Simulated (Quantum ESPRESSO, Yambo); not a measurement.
# MoS2 (P6_3/mmc): Bethe-Salpeter spectra with Yambo, part 4 of 4

Wanted: excitons and ε₂ of MoS2 (P6_3/mmc).

Quantum ESPRESSO 7.5 and Yambo 5.3.0; PBE and many-body steps on it, plane waves. Known limits of the many-body steps: not at the basis limit; no spin-orbit coupling in some runs; coarse k mesh; bindings not settled in the k mesh.

So far. Step 10 (k mesh (6×6×2)): The lowest state lies at 1.969 eV, 0.303 eV under the direct gap. Step 11 (Empty states on the mesh, 9×9×2 mesh, 102 bands): On this mesh the gap is 0.958 eV.

The database entry behind the starting cell differs from later determinations by our own check (about 0.3 % long), so it need not match the best structure at ambient conditions.

## 13. k mesh (9×9×2)

This step: Bethe-Salpeter equation on PBE with a scissors shift with spin-orbit coupling, plane waves, norm-conserving pseudopotentials.

bse7.in

```
optics
bss
bse
em1s
dipoles
rim_cut
RandQpts= 1000000
RandGvec= 1 RL
Chimod= "HARTREE"
BSKmod= "SEX"
BSEmod= "resonant"
BSSmod= "d"
BSENGexx= 20 Ry
BSENGBlk= 4 Ry
% BSEQptR
 1 | 1 |
%
% BSEBands
 49 | 56 |
%
% BEnRange
 0 | 4 | eV
%
% BDmRange
 0.1 | 0.1 | eV
%
BEnSteps= 81
% BLongDir
 1 | 0 | 0 |
%
% BndsRnXs
 17 | 102 |
%
NGsBlkXs= 4 Ry
% LongDrXs
 1 | 1 | 1 |
%
% KfnQP_E
 0.65 | 1.0 | 1.0 |
%
WRbsWF
FFTGvecs= 32 Ry
```

On the command line:

```bash
$ OMP_NUM_THREADS=4 mpirun -n 4 yambo -F bse7.in -J bse7 -C bse7 > bse7.log
```

What it wrote:

```text
 Yambo, version 5.3.0

 [02] CORE Variables Setup
 =========================

  [... cell, symmetries and grids as in the set-up ...]

  [02.05] Energies & Occupations
  ==============================

  [X] === General ===
  [X] Electronic Temperature                        :  0.000000  0.000000 [eV K]
  [X] Bosonic    Temperature                        :  0.000000  0.000000 [eV K]
  [X] Finite Temperature mode                       : no
  [X] El. density                                   :  0.48515E+24 [cm-3]
  [X] Fermi Level                                   :  11.00051 [eV]

  [X] === Gaps and Widths ===
  [X] Conduction Band Min                           :  0.958110 [eV]
  [X] Valence Band Max                              :  0.000000 [eV]
  [X] Filled Bands                                  :   52
  [X] Empty Bands                                   :   53  102
  [X] Direct Gap                                    :  1.621706 [eV]
  [X] Direct Gap localized at k                     :  23
  [X] Indirect Gap                                  :  0.958110 [eV]
  [X] Indirect Gap between kpts                     :   1  13
  [X] Last valence band width                       :  1.612398 [eV]
  [X] 1st conduction band width                     :  1.102421 [eV]

 [03] Transferred momenta grid and indexing
 ==========================================

 [BZ sampling] Q-grid is User defined and/or read from the database

 IBZ Q-points                                      :  24
 BZ  Q-points                                      :  162

 K/Q-points units:
 rlu = crystal or reduced units; cc = cartesian coordinates; iku = interal k-units

 Q [ 1]         [rlu]:  0.000000  0.000000  0.000000
 Q [ 2]         [rlu]:  0.000000  0.000000 -0.500000
[...]
X matrix size                                    :   93
  X band range                                     :   17  102
  X e/h energy range                               : -1.000000 -1.000000 [eV]
  X Time ordering                                  : T
  X Hxc Kernel                                     : HARTREE
  X Drude frequency                                :  0.000000  0.000000
  X poles                                          :  100.0000 [o/o]
  RL vectors in the sum                            :  2275
  [r,Vnl] included                                 : yes
  Field direction                                  :  0.577350E-5  0.577350E-5  0.577350E-5
  BZ energy Double Grid                            : no
  BZ energy DbGd points                            : 0
  BZ Q point size factor                           : -1.000000
  X Optical Averaged directions                    : none

 [08] Bethe Salpeter Equation driver
 ===================================

  [08.01] Bethe Salpeter Equation @q1
  ===================================

   [08.01.01] Transition pre-analysis @q1
   ======================================

   [08.01.02] Transition Groups build-up @q1
   =========================================

   [BSK] Transition groups (total):   48
   [BSK] Size (resonant):  2592
   [BSK]         (total):  2592
   [BSK] N. of matrices :  1

   [08.01.03] Loading Dipoles @q1
   ==============================

   [08.01.04] Independent Particles properties @q1
   ===============================================

   ==========================================================

   [BSE] Exchange components :  1107
   [BSE] Correlation components :    93   809

    [08.01.05.01] Screened interaction header I/O
    =============================================

    [08.01.05.02] Main kernel loop
    ==============================

    [08.01.05.03] Wave-Function Phases
    ==================================

    [BSE] WF phases found       :  56.59722 [o/o]

   [08.01.06] BSE solver(s) @q1
   ============================

   [08.01.07] Diago Solver @q1
   ===========================

 [11] Game Over & Game summary
```

Numbers from this step:

```
transitions in the window                                      : 2592
direct gap of the transition levels                            : 2.272 eV
lowest state                                                   : 2.088 eV
first strong exciton (over a fiftieth of the strongest listed) : 2.097 eV
binding of the lowest state below the direct gap               : 0.1840 eV
Coulomb term of one mesh cell                                  : 0.1305 eV
```

The binding is 1.4 times the screened Coulomb term of one mesh cell (0.13 eV), so it is not shown settled.

The lowest state lies at 2.088 eV, 0.184 eV under the direct gap.

The window of bands is narrower than in the first exciton run, so this row is not like for like with it.

## 14. Spectrum in a wider window

bse8.in

```
optics
bss
bse
em1s
dipoles
rim_cut
RandQpts= 1000000
RandGvec= 1 RL
Chimod= "HARTREE"
BSKmod= "SEX"
BSEmod= "resonant"
BSSmod= "h"
BSENGexx= 20 Ry
BSENGBlk= 4 Ry
% BSEQptR
 1 | 1 |
%
% BSEBands
 45 | 64 |
%
% BEnRange
 0 | 7 | eV
%
% BDmRange
 0.1 | 0.1 | eV
%
BEnSteps= 141
% BLongDir
 1 | 0 | 0 |
%
% BndsRnXs
 17 | 102 |
%
NGsBlkXs= 4 Ry
% LongDrXs
 1 | 1 | 1 |
%
% KfnQP_E
 0.65 | 1.0 | 1.0 |
%
BSHayTrs= -0.02
FFTGvecs= 32 Ry
```

On the command line:

```bash
$ OMP_NUM_THREADS=4 mpirun -n 4 yambo -F bse8.in -J bse8,bse7_W -C bse8 > bse8.log
```

What it wrote:

```text
 Yambo, version 5.3.0

 [02] CORE Variables Setup
 =========================

  [... cell, symmetries and grids as in the set-up ...]

  [02.05] Energies & Occupations
  ==============================

  [X] === General ===
  [X] Electronic Temperature                        :  0.000000  0.000000 [eV K]
  [X] Bosonic    Temperature                        :  0.000000  0.000000 [eV K]
  [X] Finite Temperature mode                       : no
  [X] El. density                                   :  0.48515E+24 [cm-3]
[...]
[07] Static Dielectric Matrix
 =============================

    [08.01.05.02] Main kernel loop
    ==============================

    [08.01.05.03] Wave-Function Phases
    ==================================

    [BSE] WF phases found       :  57.43056 [o/o]

   [08.01.06] BSE solver(s) @q1
   ============================

   [08.01.07] Haydock Solver in the optics basis @q1 using the hermitian scheme
   ============================================================================

   Accuracy (requested)      : -0.020000 [o/o]
   Accuracy (reached)        :  0.014215 [o/o]
   Iterations                :   56

 [11] Game Over & Game summary
```

This step gave:

| Quantity | Value |
| --- | --- |
| transitions in the window | 15552 |
| direct gap of the transition levels | 2.272 eV |

Field along x; broadening 0.1 eV; transition window only. Limits: finite bands, cutoff and mesh; exciton not shown settled in the k mesh. ε₂ against photon energy; read off at these points:

```
photon energy (eV)    BSE  no electron-hole interaction
             0.000  0.140                         0.118
             0.250  0.166                         0.139
             0.500  0.201                         0.165
             0.750  0.249                         0.199
             1.000  0.318                         0.247
             1.250  0.428                         0.318
             1.500  0.626                         0.432
             1.750   1.10                         0.646
             2.000   3.71                          1.23
             2.250   6.60                          5.15
             2.500   5.50                          6.00
             2.750   19.4                          6.36
             2.950   29.3                          17.5
             3.000   29.1                          22.3
             3.100   28.2                          26.1
             3.250   26.3                          24.7
             3.500   21.0                          23.7
             3.750   14.5                          22.1
             4.000   11.0                          14.4
             4.250   10.3                          12.4
             4.500   6.49                          9.28
             4.750   8.06                          7.18
             5.000   4.48                          7.46
             5.250   3.78                          6.23
             5.500   2.33                          4.17
             5.750   3.88                          3.25
             6.000   1.26                          4.34
             6.250  0.518                          1.30
             6.500  0.297                         0.514
             6.750  0.214                         0.311
             7.000  0.168                         0.226
```

## 15. The runs together

```
                       run   mesh  transitions  broadening (eV)  direct gap (eV)  lowest state (eV)  binding (eV)  mesh cell's term (eV)  tallest peak (eV)  height
                  excitons  3×3×1          432              0.1            2.272              1.679         0.592                  0.287               1.90    55.4
            k mesh (6×6×2)  6×6×2         2304              0.1            2.272              1.969         0.303                  0.168               3.10    25.7
            k mesh (9×9×2)  9×9×2         2592              0.1            2.272              2.088         0.184                  0.130               3.05    19.2
spectrum in a wider window  9×9×2        15552              0.1            2.272                  -             -                      -               2.95    29.3
```

## 16. Outcome

- excitons: lowest state 1.679 eV
- k mesh (6×6×2): lowest state 1.969 eV (not settled in the k mesh)
- k mesh (9×9×2): lowest state 2.088 eV (not settled in the k mesh)
- spectrum in a wider window: tallest peak 3.0 eV

What this shows: On the 3×3×1 mesh the lowest exciton lies at 1.679 eV, 0.592 eV below the direct gap; one cell of the mesh carries a screened Coulomb term of 0.29 eV by a cubic estimate, rough for this lattice, so this binding is not shown settled. That state is dark or weak; the first strong one lies at 1.716 eV. Bindings below are those of the lowest state. k mesh (6×6×2), against «excitons (3×3×1)»: the lowest state moves by +0.289 eV (keys changed: BSEBands, the mesh and the band window). k mesh (9×9×2), against «k mesh (6×6×2)»: the lowest state moves by +0.119 eV (keys changed: BSEBands, the mesh and the band window). Spectrum in a wider window, against «k mesh (9×9×2)»: the tallest peak goes from 3.05 eV to 2.95 eV (keys changed: BSEBands, BSSmod, BSHayTrs, BEnRange, BEnSteps and the band window). Lines within a few meV of each other can be one level split by numerical noise, or distinct levels. Screening is static and electronic alone, and only transitions inside the band window count. The 3×3×1 mesh is coarse for this cell, which bears on the long-range parts of exchange and screening.

[Paths, hosts, dates, memory and timing lines, banners, echoed tables and standing remarks are left out of the program output.]

[Logs are printed without paths, hosts, clocks, repeated set-up lines and the standing remarks that a program may print on its own settings, such as how far it seeks lower states.]

[Runs of the session that timed out or met a known fault of the program may be left out.]

[Hosts, paths, dates, database ids (printed as entryN), source tags and the programs' standing remarks are cut or masked in the printed files.]
